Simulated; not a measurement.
Rows from a G0W0 calculation on Ga2Se3 (Cc) (G0W0 on LDA, plane waves, PAW; 2×2×2 mesh, 557 empty bands, screening to 100 eV, hard PAW files), in eV. Spin-orbit coupling is left out.

```
row      Σx     Σc     Vxc     Z
  A  -18.58   1.92  -16.36  0.73
  B   -9.68  -3.96  -14.23  0.75
  C  -10.37  -3.87  -14.86  0.75
  D  -18.21   1.98  -15.91  0.73
  E   -8.37  -4.19  -13.05  0.75
  F  -18.10   2.03  -15.73  0.72
```

Question: Which rows are filled states and which are empty ones, and how can one tell?

Filled: A, D and F. Empty: B, C and E. The sign of Σc tells: for a filled state bare exchange, which holds its interaction with itself, lies below Vxc (Σx − Vxc is -2.2 eV or lower here) and screening gives part back as a positive Σc. For an empty state Σx lies above Vxc (+4.5 eV or more) and the Coulomb hole leaves Σc negative.

The run (G0W0, LDA, Ga2Se3, 10 atoms, k-mesh 2×2×2, cutoff 1020 eV, 557 empty bands, screening cutoff 100 eV, contour deformation) took 33 s on 1 × NVIDIA H100 80GB HBM3 (shared by up to 3 runs) with 4 threads of AMD EPYC 7R13 (Zen 3), shared host.

[Paths, hosts, dates, memory and timing lines, banners, echoed tables and standing remarks are left out of the program output.]

[Logs are printed without paths, hosts, clocks, repeated set-up lines and the standing remarks that a program may print on its own settings, such as how far it seeks lower states.]

[Runs of the session that timed out or met a known fault of the program may be left out.]

[Cells called generated may have been cut or substituted from an entry of the Crystallography Open Database or the Materials Project.]

[Hosts, paths, dates, database ids (printed as entryN), source tags and the programs' standing remarks are cut or masked in the printed files.]
